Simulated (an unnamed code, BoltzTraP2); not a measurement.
**Carriers in TiO2 (Anatase)**

Wanted: the gap, valleys, effective masses and constant-relaxation-time transport of TiO2 (Anatase).

Method: DFT PBEsol, scalar-relativistic, plane waves, PAW, in the unnamed code.

**What experiment says.**

For TiO2, anatase (commercial powder, mean particle diameter 126 nm, hand pressed, 300 K), “Part I: determination of a structure/property transformation mechanism responsible for changes in the point of zero change of anatase titania with decreasing particle size” (2024, pmc:11477903) gives, by UV-VIS-NIR reflection spectroscopy: band gap (indirect optical gap from reflection cut-off wavelength, 126 nm …) 3.293 eV [Gap from reflection cut-off wavelength, not a Tauc fit; hand-pressed powder; same powder …].

**1. The structure**

The structure is tetragonal, space group I4_1/amd (No. 141). Conventional cell: a = 3.784 Å, b = 3.784 Å, c = 9.515 Å, α = 90.00°, β = 90.00°, γ = 90.00°. Nearest to Ti lie 6 O at 1.93 to 1.98 Å. Nearest to O lie 3 Ti at 1.93 to 1.98 Å. Farther neighbours and most contacts between anions are not listed.

**2. A first look on a coarse mesh**

A coarse mesh with broad smearing shows cheaply whether there is a gap and how far the cell is from rest. The later settings follow from it.

Input file input.yaml:

```yaml
crystal:
  lattice:
    - [-1.8921, 1.8921, 4.7573]
    - [1.8921, -1.8921, 4.7573]
    - [1.8921, 1.8921, -4.7573]
  atoms:
    - { symbol: Ti, position: [0.0, 0.0, 0.0] }
    - { symbol: Ti, position: [0.75, 0.25, 0.5] }
    - { symbol: O, position: [0.2081, 0.2081, 0.0] }
    - { symbol: O, position: [0.9581, 0.4581, 0.5] }
    - { symbol: O, position: [0.5419, 0.0419, 0.5] }
    - { symbol: O, position: [0.7919, 0.7919, 0.0] }
kpoints:
  mp_grid: { grid: [6, 6, 6] }
hamiltonian:
  xc: pbesol
scf:
  occupations: { method: gaussian, width: 0.05 }
output:
  forces: true
  stress: true
  eigenvalues: true
```

On the command line:

```bash
> dft run input.yaml --threads 4 --pin off --max-ram 16384MiB --backend cpu --events-out ev --progress --plain --runs-dir out
```

Numbers of over 12 decimals in the logs are rounded to 6 here.

The log of the run:

```text
basis.fft_grid_basis auto: the FFT boxes are laid along the combinations [[1, 0, 1], [0, 1, 1], [0, 0, 1]] of the cell's own vectors, 3.784, 3.784 and 5.458 Å long. The dense box has 27×27×40 points. Along the cell's own vectors, as sized, it would have 40×40×40, 2.19 times as many. Of the 16 symmetry operations that the crystal satisfies within crystal.symmetry.tolerance (time reversal apart; of a slab, those that k [...]
Engine: dft, aarch64-unknown-linux-gnu
Pseudopotentials: kind: paw
Pseudopotential: Ti, paw, valence charge 12, recommended cutoff 420 eV (normal), Ti.paw
Pseudopotential: O, paw, valence charge 6, recommended cutoff 420 eV (normal), O.paw
Functional definition: PBEsol
  exchange = pbesol_x
  correlation = pbesol_c
Crystal: 6 atoms, lattice volume = 68.125 Å³
Basis set: ecut = 420 eV, 1315 PW (Γ), FFT grids on a1+a3, a2+a3, a3, exchange–correlation on 54×54×80 points (8 copies of the dense FFT grid, shifted against one another)
Bands: 30, of which v1, the nominal top of the filled ones, is band 24 counted from 1 (23 counted from 0)
Symmetry: 16 space group operations
Space group: I41/amd (ITA 141), of the structure as read, at distance tolerance 4.1e-5 Å
k-points: 30 of 216
Non-local potential: Ti, projectors of the file, l = 0: 3, l = 1: 2, l = 2: 3, l = 3: 1
Non-local potential: O, projectors of the file, l = 0: 2, l = 1: 2, l = 2: 1
PAW form: soft (Blöchl's): semilocal exchange-correlation on the pseudo side does not see the compensation charge
PAW frozen core: Ti, regenerated for the run's functional, and the local potential with it (the file was generated under x = pbe(κ = 0.804, μ = 0.219515), c = pbe(β = 0.066725))
PAW frozen core: O, regenerated for the run's functional, and the local potential with it (the file was generated under x = pbe(κ = 0.804, μ = 0.219515), c = pbe(β = 0.066725))
PAW one-centre angular grid: Ti, 590 points (default); XC on 64 Gauss nodes
PAW one-centre angular grid: O, 110 points (default); XC on 64 Gauss nodes
Initial density: superposition of atomic densities (neutral atoms: chi_scale 0, normalization atom), corrected by the library's trained network
Initial wavefunctions: pseudopotential atomic-orbital guess
Functional: x = pbesol(κ = 0.804, μ = 0.123457), c = pbesol(β = 0.046)
SCF iter   1: F=—  HF=-7199.762945 eV  |F-HF|=—  |Δ(HF+E_count)|=         —  Δρ=1.61e-2  dr2=1.36e-1  ethr=1.77e-3  ⟨swp⟩=5.0  Hψ=3700  notcnv=0
preconditioner: auto → none  [insulator: Δε(μ)=1.973 eV  Ē_g=9.556 eV  σ=0.050 eV  W_gap=1.00  n_scr=14 (ndim 8)  ℏωp=25.4 eV  f_vac=0.102  D(μ)=0.00/eV (n_scr^D=0)  ε∞_Penn≈8.1]
SCF iter   2: F=—  HF=-7199.768027 eV  |F-HF|=—  |Δ(HF+E_count)|=   5.08e-3  Δρ=1.68e-2  dr2=1.89e-1  ethr=2.83e-4  ⟨swp⟩=2.0  Hψ=1743  notcnv=0  defer=50
SCF iter   3: F=—  HF=-7199.731579 eV  |F-HF|=—  |Δ(HF+E_count)|=   3.64e-2  Δρ=2.23e-3  dr2=1.87e-3  ethr=2.83e-4  ⟨swp⟩=2.1  Hψ=1348  notcnv=0  defer=50
SCF iter   4: F=—  HF=-7199.731524 eV  |F-HF|=—  |Δ(HF+E_count)|=   5.50e-5  Δρ=6.87e-4  dr2=9.33e-5  ethr=3.89e-6  ⟨swp⟩=2.0  Hψ=1468  notcnv=0  defer=20
automatic band count: iteration 4 solves 29 bands in place of 30: the levels show a gap, and the empty bands left out lie too high to hold charge; the band table lists the bands solved (type scf.n_extra_bands for more)
SCF iter   5: F=—  HF=-7199.731548 eV  |F-HF|=—  |Δ(HF+E_count)|=   2.32e-5  Δρ=1.41e-4  dr2=1.42e-5  ethr=1.94e-7  ⟨swp⟩=2.4  Hψ=1432  notcnv=0  defer=20
SCF iter   6: F=-7199.731545 eV  HF=-7199.731545 eV  |F-HF|=4.23e-8  |Δ(HF+E_count)|=   3.00e-6  Δρ=1.43e-5  dr2=4.34e-8  ethr=2.08e-10  ⟨swp⟩=6.8  Hψ=4590  notcnv=0
SCF 1 converged in 6 iterations: F = -7199.731545 eV  dr2 = 4.34e-8
  greatest PAW one-centre occupation: 0.999 electrons in one spin orbital (limit 2), on the Ti atom at site 1 (counted from 0), in its partial waves of l = 0
SCF converged after 6 iterations
Free energy (F): -7199.731545 eV
Harris-Foulkes:  -7199.731545 eV  (|F-HF|=4.23e-8)
Internal energy: -7199.731545 eV  (E = F + TS)
E sigma→0 (E₀):  -7199.731545 eV
Fermi energy:    8.228904 eV
--- Per-component energies (eV) ---
  E_band       = -458.150977
  E_kinetic    = 1244.344630
  E_local      = -3565.670963  (includes V_loc(G=0)·N_el)
  E_nonlocal   = 200.256350
  E_hartree    = 1378.780973
  E_xc         = -486.797924
  E_vxc        = -619.611301  (∫ρ·V_xc dr)
  E_paw        = -2648.878979  (= ΣΔE_a)
  E_vpaw       = -475.044693  (= ΣTr[D̂ρ^β])
  E_aug_tail   = 0.010000  (compensation charges beyond the density's cutoff)
  E_ewald      = -3322.195552
  E_core_change = 0.419920  (= ΣΔE_core)
  E_smearing   = -0.000000  (= −TS)
  E_closure    = 0.000000  (closes the sum)
  Σ components = -7199.731545   (vs F -7199.731545, Δ=0.00e0)
--- Forces (eV/Å), atoms counted from 1 ---
  atom   1  Ti    -0.00000000    -0.00000000     0.00000000
  atom   2  Ti     0.00000000     0.00000000    -0.00000000
  atom   3  O      0.00000000    -0.00000000    -0.00995582
  atom   4  O     -0.00000000    -0.00000000    -0.00995582
  atom   5  O     -0.00000000    -0.00000000     0.00995582
  atom   6  O      0.00000000     0.00000000     0.00995582
  max |Σ_I F_I| component: 2.55e-18 eV/Å
--- Stress (GPa, compression-positive) ---
       -1.361916      -0.000000       0.000000
       -0.000000      -1.361916       0.000000
        0.000000      -0.000000      -0.461278
  P = ⅓ Tr σ = -1.0617 GPa (-10.617 kbar)
--- Band table (eV; the first three rows and the last of 30) ---
  k-point 0: bands = [... 20 lower, 6.4517, 6.4517, 6.7333, 6.7333, 9.2886, 10.0536, 11.2033, 11.2033, ... 1 higher]
  k-point 1: bands = [... 20 lower, 5.8631, 6.0345, 6.5568, 6.9486, 10.1528, 10.2562, 10.4603, 10.8966, ... 1 higher]
  k-point 2: bands = [... 20 lower, 5.1352, 6.2496, 6.6119, 7.1008, 10.2686, 10.5387, 10.6953, 11.0402, ... 1 higher]
  k-point 29: bands = [... 20 lower, 5.9422, 5.9422, 7.0900, 7.0900, 9.6571, 9.6571, 10.9877, 10.9877, ... 1 higher]
```

The job ended after 1.4 s (4 threads of Arm Neoverse V2, shared host; peak memory 0.38 GiB; 3.7 s of CPU time).

Numbers from this step:

| Property | Result |
| --- | --- |
| free energy | -7199.7315 eV |
| pressure | -1.062 GPa |
| energy per atom | -1199.9553 eV |
| volume per atom | 11.35 Å³ |
| VBM k | 0, 0, -0.5 |
| CBM k | 0, 0, 0 |
| gap on the ground-state mesh | 2.121 eV |
| direct gap on the ground-state mesh | 2.430 eV |

The cell starts stretched (-1.1 GPa), and the mesh shows a gap of 2.12 eV.

**3. The cell as tabulated**

The cell keeps its given size, so that the results do not carry the functional's error in volume. The ions relax in it.

input.yaml, the sections that differ from step 2:

```yaml
kpoints:
  mp_grid: { grid: [10, 10, 10] }
scf:
  occupations: { method: gaussian, width: 0.02 }
output:
  forces: true
  stress: true
  eigenvalues: true
  populations: true
relax:
  adjacent_minimum: "off"
  f_tol: 0.001
  max_steps: 60
# crystal, hamiltonian: as in step 2
```

The log of the run:

```text
Warning: output.stress: scf.convergence.dr2_threshold = 1e-9 eV (the default of a walk held to its f_tol) is looser than the 6e-10 eV advised for a printed stress (1e-10 eV for each atom of the cell: 6). What an SCF threshold leaves in a stress goes as its square root, and in the free energy as the threshold itself, and one threshold admits the most on a small cell: [figures from the program's tests cut] Every solve  [...]
[...]
Crystal: 6 atoms, lattice volume = 68.125 Å³
Basis set: ecut = 420 eV, 1315 PW (Γ), FFT grids on a1+a3, a2+a3, a3, exchange–correlation on 54×54×80 points (8 copies of the dense FFT grid, shifted against one another)
Bands: 30, of which v1, the nominal top of the filled ones, is band 24 counted from 1 (23 counted from 0)
Symmetry: 16 space group operations
[...]
k-points: 102 of 1000
[...]
SCF iter   1: F=—  HF=-7199.762779 eV  |F-HF|=—  |Δ(HF+E_count)|=         —  Δρ=1.61e-2  dr2=1.36e-1  ethr=1.77e-3  ⟨swp⟩=5.5  Hψ=12796  notcnv=0
[...]
SCF iter   6: F=-7199.731354 eV  HF=-7199.731354 eV  |F-HF|=3.74e-8  |Δ(HF+E_count)|=   3.38e-6  Δρ=1.61e-5  dr2=6.11e-8  ethr=2.08e-10  ⟨swp⟩=7.8  Hψ=15602  notcnv=0
SCF 1 converged in 6 iterations: F = -7199.731354 eV  dr2 = 6.11e-8
[...]
relax step   1: F+E_penalty+E_count = -7199.73135394 eV  Δ(F+E_penalty+E_count) = +0.000e0 eV  max|allowed force component| = 9.171e-3 eV/Å  Δτ_max = 0.0000 Å  (6 SCF iters, dr2 threshold 1.00e-7 eV, accepted)
[...]
iter 1 solved again at ethr=1.17e-9 eV; its pass at ethr=3.10e-3 eV (dr2=5.63e-7 eV) is discarded
[...]
SCF iter   4: F=-7199.731362 eV  HF=-7199.731362 eV  |F-HF|=1.88e-9  |Δ(HF+E_count)|=   5.51e-8  Δρ=3.79e-6  dr2=3.02e-9  ethr=1.10e-11  ⟨swp⟩=4.9  Hψ=14265  notcnv=0
SCF 2 converged in 4 iterations: F = -7199.731362 eV  dr2 = 3.02e-9
relax step   2: F+E_penalty+E_count = -7199.73136167 eV  Δ(F+E_penalty+E_count) = -7.730e-6 eV  max|allowed force component| = 5.029e-3 eV/Å  Δτ_max = 0.0003 Å  (4 SCF iters, dr2 threshold 5.26e-9 eV, accepted)
SCF iter   1: F=—  HF=-7199.731435 eV  |F-HF|=—  |Δ(HF+E_count)|=         —  Δρ=4.13e-5  dr2=8.70e-7  ethr=1.80e-8  ⟨swp⟩=2.0  Hψ=6270  notcnv=0
[...]
SCF iter   5: F=-7199.731365 eV  HF=-7199.731365 eV  |F-HF|=3.82e-11  |Δ(HF+E_count)|=  9.55e-10  Δρ=7.60e-7  dr2=1.16e-10  ethr=3.29e-12  ⟨swp⟩=5.7  Hψ=11230  notcnv=0
SCF 3 converged in 5 iterations: F = -7199.731365 eV  dr2 = 1.16e-10
relax step   3: F+E_penalty+E_count = -7199.73136499 eV  Δ(F+E_penalty+E_count) = -3.314e-6 eV  max|allowed force component| = 1.091e-5 eV/Å  Δτ_max = 0.0003 Å  (5 SCF iters, accepted)
SCF converged after 5 iterations
Free energy (F): -7199.731365 eV
[...]
Internal energy: -7199.731365 eV  (E = F + TS)
E sigma→0 (E₀):  -7199.731365 eV
Fermi energy:    8.243843 eV
[...]
--- Forces (eV/Å), atoms counted from 1 ---
  atom   1  Ti    -0.00000000     0.00000000    -0.00000000
  atom   2  Ti     0.00000000     0.00000000     0.00000000
  atom   3  O      0.00000000     0.00000000     0.00001091
  atom   4  O     -0.00000000     0.00000000     0.00001091
  atom   5  O     -0.00000000    -0.00000000    -0.00001091
  atom   6  O      0.00000000     0.00000000    -0.00001091
  max |Σ_I F_I| component: 1.99e-17 eV/Å
--- Stress (GPa, compression-positive) ---
       -1.361796      -0.000000       0.000000
       -0.000000      -1.361796       0.000000
        0.000000      -0.000000      -0.360577
  P = ⅓ Tr σ = -1.0281 GPa (-10.281 kbar)
--- Band table (eV; the first three rows and the last of 102) ---
  k-point 0: bands = [... 20 lower, 6.4522, 6.4522, 6.7333, 6.7333, 9.2892, 10.0543, 11.2068, 11.2068, ... 2 higher]
  k-point 1: bands = [... 20 lower, 6.2366, 6.2429, 6.4709, 6.8621, 9.7277, 10.1162, 10.7919, 11.0387, ... 2 higher]
  k-point 2: bands = [... 20 lower, 5.6208, 6.0646, 6.6071, 6.9542, 10.1620, 10.3693, 10.5200, 10.8463, ... 2 higher]
  k-point 101: bands = [... 20 lower, 5.9432, 5.9432, 7.0904, 7.0904, 9.6578, 9.6578, 10.9889, 10.9889, ... 2 higher]
--- Relaxed structure (3 steps of the walk, 3 accepted, 0 SCFs on fresh bases) ---
  F+E_penalty+E_count = -7199.73136499 eV   max|allowed force component| = 1.091e-5 eV/Å
  atoms:
    - { symbol: Ti, position: [0, 0, 0] }
    - { symbol: Ti, position: [0.750000, 0.250000, 0.500000] }
    - { symbol: O, position: [0.208037, 0.208037, 0] }
    - { symbol: O, position: [0.958037, 0.458037, 0.500000] }
    - { symbol: O, position: [0.541963, 0.041963, 0.500000] }
    - { symbol: O, position: [0.791963, 0.791963, 0] }
--- Löwdin populations: 6 sites ---
  site symbol       q [e]
     0     Ti     10.6681
     1     Ti     10.6681
     2      O      6.6244
     3      O      6.6244
     4      O      6.6244
     5      O      6.6244
  spilling = 0.003460 (of n_electrons = 48.000000)
```

Wall time 8.1 s (4 threads); peak memory 0.49 GiB; 31 s of CPU time.

Hardly anything moved in the relaxation; the energy changed by under 0.2 meV an atom.

This step gave:

* free energy: -7199.7314 eV
* pressure: -1.028 GPa
* energy per atom: -1199.9552 eV
* VBM k: 0, 0, 0.4
* gap on the ground-state mesh: 2.091 eV
* direct gap on the ground-state mesh: 2.421 eV

**4. Band mesh and path**

A mesh of 16×16×16 points at fixed density shows where the extrema lie and feeds the interpolation.

Input file input.yaml:

```yaml
crystal:
  lattice:
    - [-1.8921, 1.8921, 4.7573]
    - [1.8921, -1.8921, 4.7573]
    - [1.8921, 1.8921, -4.7573]
  atoms:
    - { symbol: Ti, position: [0.0, 0.0, 0.0] }
    - { symbol: Ti, position: [0.75, 0.25, 0.5] }
    - { symbol: O, position: [0.2080370225, 0.2080370225, 0.0] }
    - { symbol: O, position: [0.9580370225, 0.4580370225, 0.5] }
    - { symbol: O, position: [0.5419629775, 0.0419629775, 0.5] }
    - { symbol: O, position: [0.7919629775, 0.7919629775, 0.0] }
kpoints:
  mp_grid: { grid: [10, 10, 10] }
  band_path:
    path:
      - [[0.0, 0.0, 0.0], [0.0, 0.0, 0.5], [0.25, 0.25, 0.25], [0.0, 0.5, 0.0], [0.0, 0.0, 0.0], [0.5, 0.5, -0.5], [0.28954641, 0.71045359, -0.28954641]]
      - [[-0.28954641, 0.28954641, 0.28954641], [0.0, 0.0, 0.0]]
      - [[0.0, 0.0, 0.5], [-0.07909283, 0.07909283, 0.5]]
      - [[0.5, 0.5, -0.07909283], [0.5, 0.5, -0.5]]
    npoints: 8
hamiltonian:
  xc: pbesol
scf:
  occupations: { method: gaussian, width: 0.01 }
  n_extra_bands: 12
output:
  eigenvalues: true
  boltztrap: { nscf_kmesh: [16, 16, 16] }
checkpoint:
  read: start.run
  write: ck
  compress: false
  write_wavefunctions: false
  write_every: 100000
```

The log of the run:

```text
Warning: checkpoint.read: basis.xc_grid differs: saved 2, current 1 (points along each axis for each point of the dense box; where the key is left out runs that use forces, runs that use the stress, dielectric runs by a finite field, finite-displacement phonons, runs of phonons.displacement_patterns under a GGA or a meta-GGA, phonons by method: dfpt, dielectric runs by the response, runs on support functions, runs on [...]
[...]
Crystal: 6 atoms, lattice volume = 68.125 Å³
Basis set: ecut = 420 eV, 1315 PW (Γ), FFT grids on a1+a3, a2+a3, a3
Bands: 36, of which v1, the nominal top of the filled ones, is band 24 counted from 1 (23 counted from 0)
Symmetry: 16 space group operations
[...]
k-points: 102 of 1000
[...]
SCF iter   2: F=-7199.731464 eV  HF=-7199.731464 eV  |F-HF|=1.98e-9  |Δ(HF+E_count)|=   3.51e-7  Δρ=2.29e-6  dr2=2.80e-9  ethr=4.15e-12  ⟨swp⟩=4.6  Hψ=9807  notcnv=0
SCF 1 converged in 2 iterations: F = -7199.731464 eV  dr2 = 2.80e-9
[...]
NSCF: frozen V_eff on 76 k-points
[...]
SCF converged after 2 iterations
Free energy (F): -7199.731464 eV
[...]
Internal energy: -7199.731464 eV  (E = F + TS)
E sigma→0 (E₀):  -7199.731464 eV
Fermi energy:    8.243745 eV
[...]
--- Band table (eV; the first three rows and the last of 102) ---
  k-point 0: bands = [... 20 lower, 6.4522, 6.4522, 6.7334, 6.7334, 9.2892, 10.0543, 11.2068, 11.2068, ... 8 higher]
  k-point 1: bands = [... 20 lower, 6.2367, 6.2429, 6.4709, 6.8621, 9.7277, 10.1162, 10.7919, 11.0387, ... 8 higher]
  k-point 2: bands = [... 20 lower, 5.6208, 6.0646, 6.6071, 6.9542, 10.1620, 10.3693, 10.5200, 10.8463, ... 8 higher]
  k-point 101: bands = [... 20 lower, 5.9432, 5.9432, 7.0905, 7.0905, 9.6578, 9.6578, 10.9889, 10.9889, ... 8 higher]
```

Run time: 10 s. Hardware: 4 threads; peak memory 0.61 GiB.

This step gave:

| Item | Value |
| --- | --- |
| free energy | -7199.7315 eV |

Electronic bands along the path, in eV, zero at the Fermi level of the run; v1 is the highest filled band, c1 the lowest empty one:

```tsv
point	v4	v3	v2	v1	c1	c2	c3	c4
Γ	-1.79	-1.79	-1.51	-1.51	1.04	1.81	2.96	2.96
halfway	-2.88	-2.01	-1.63	-1.29	1.94	2.10	2.48	2.71
X	-3.12	-3.12	-1.08	-1.08	2.31	2.31	2.80	2.80
halfway	-2.86	-2.86	-1.17	-1.17	2.39	2.39	2.73	2.73
P	-2.64	-2.64	-1.29	-1.29	2.55	2.55	2.58	2.58
halfway	-2.94	-2.01	-1.63	-1.39	2.11	2.25	2.65	2.68
N	-3.03	-2.00	-1.87	-1.67	2.19	2.52	2.54	2.64
halfway	-2.40	-1.84	-1.81	-1.55	1.92	2.20	2.30	2.58
Γ	-1.79	-1.79	-1.51	-1.51	1.04	1.81	2.96	2.96
halfway	-2.10	-2.10	-1.27	-1.27	1.15	1.69	2.80	2.80
M	-2.30	-2.30	-1.15	-1.15	1.41	1.41	2.75	2.75
halfway	-2.35	-1.75	-1.65	-1.59	1.68	2.17	2.38	2.51
S	-2.23	-1.98	-1.95	-1.85	2.17	2.45	2.54	2.60
jump to S0	-2.23	-1.98	-1.95	-1.85	2.17	2.45	2.54	2.60
halfway	-2.55	-1.96	-1.85	-1.60	2.08	2.28	2.30	2.60
Γ	-1.79	-1.79	-1.51	-1.51	1.04	1.81	2.96	2.96
jump to X	-3.12	-3.12	-1.08	-1.08	2.31	2.31	2.80	2.80
halfway	-3.08	-3.08	-1.09	-1.09	2.31	2.31	2.79	2.79
R	-2.96	-2.96	-1.12	-1.12	2.28	2.28	2.74	2.74
jump to G	-2.96	-2.96	-1.12	-1.12	2.28	2.28	2.74	2.74
halfway	-2.13	-2.13	-1.57	-1.57	2.01	2.01	2.52	2.52
M	-2.30	-2.30	-1.15	-1.15	1.41	1.41	2.75	2.75
```

On this path the gap is indirect, 2.07 eV, with the valence top between Γ and X and the conduction bottom at Γ. The least direct gap is 2.42 eV.

**5. Search between mesh points**

An extremum need not lie on a mesh point. Small steps around each candidate give slope and curvature, and a Newton step moves towards the true extremum.

input.yaml, the sections that differ from step 4:

```yaml
kpoints:
  mp_grid: { grid: [10, 10, 10] }
output:
  eigenvalues: true
  eigenstates:
    kpoints:
      - [0.0, 0.0, 0.4375]
      - [-0.016815474, 0.016815474, 0.454315474]
      - [0.016815474, -0.016815474, 0.454315474]
      - [0.042279084, 0.042279084, 0.395220916]
      - [0.0, 0.0, 0.461280672]
      - [-0.023780672, 0.023780672, 0.4375]
      - [0.018005491, 0.041786163, 0.419494509]
      - [-0.041786163, -0.018005491, 0.479286163]
      - [0.041786163, 0.018005491, 0.419494509]
      - [-0.018005491, -0.041786163, 0.479286163]
      - [0.016815474, -0.016815474, 0.420684526]
      - [-0.016815474, 0.016815474, 0.420684526]
      - [-0.042279084, -0.042279084, 0.479779084]
      - [0.0, 0.0, 0.413719328]
      - [0.023780672, -0.023780672, 0.4375]
      - [-0.018005491, -0.041786163, 0.455505491]
      - [0.041786163, 0.018005491, 0.395713837]
      - [-0.041786163, -0.018005491, 0.455505491]
      - [0.018005491, 0.041786163, 0.395713837]
# crystal, hamiltonian, scf, checkpoint: as in step 4
```

The log of the run:

```text
[...]
Crystal: 6 atoms, lattice volume = 68.125 Å³
Basis set: ecut = 420 eV, 1315 PW (Γ), FFT grids on a1+a3, a2+a3, a3
Bands: 36, of which v1, the nominal top of the filled ones, is band 24 counted from 1 (23 counted from 0)
Symmetry: 16 space group operations
[...]
k-points: 102 of 1000
[...]
SCF iter   2: F=-7199.731464 eV  HF=-7199.731464 eV  |F-HF|=1.98e-9  |Δ(HF+E_count)|=   3.51e-7  Δρ=2.29e-6  dr2=2.80e-9  ethr=4.15e-12  ⟨swp⟩=4.6  Hψ=9807  notcnv=0
SCF 1 converged in 2 iterations: F = -7199.731464 eV  dr2 = 2.80e-9
[...]
SCF converged after 2 iterations
Free energy (F): -7199.731464 eV
[...]
Internal energy: -7199.731464 eV  (E = F + TS)
E sigma→0 (E₀):  -7199.731464 eV
Fermi energy:    8.243745 eV
[...]
--- Band table (eV; the first three rows and the last of 102) ---
  k-point 0: bands = [... 20 lower, 6.4522, 6.4522, 6.7334, 6.7334, 9.2892, 10.0543, 11.2068, 11.2068, ... 8 higher]
  k-point 1: bands = [... 20 lower, 6.2367, 6.2429, 6.4709, 6.8621, 9.7277, 10.1162, 10.7919, 11.0387, ... 8 higher]
  k-point 2: bands = [... 20 lower, 5.6208, 6.0646, 6.6071, 6.9542, 10.1620, 10.3693, 10.5200, 10.8463, ... 8 higher]
  k-point 101: bands = [... 20 lower, 5.9432, 5.9432, 7.0905, 7.0905, 9.6578, 9.6578, 10.9889, 10.9889, ... 8 higher]
```

Wall time 2.6 s (4 threads); peak memory 0.47 GiB; 9.7 s of CPU time.

[end of part 1 of 2]

[Launcher and loader lines and one remark on files are left out of these logs.]

[Logs are printed without paths, hosts, clocks, repeated set-up lines and the standing remarks that a program may print on its own settings, such as how far it seeks lower states.]

[Hosts, paths, dates, database ids (printed as entryN), source tags and the programs' standing remarks are cut or masked in the printed files.]
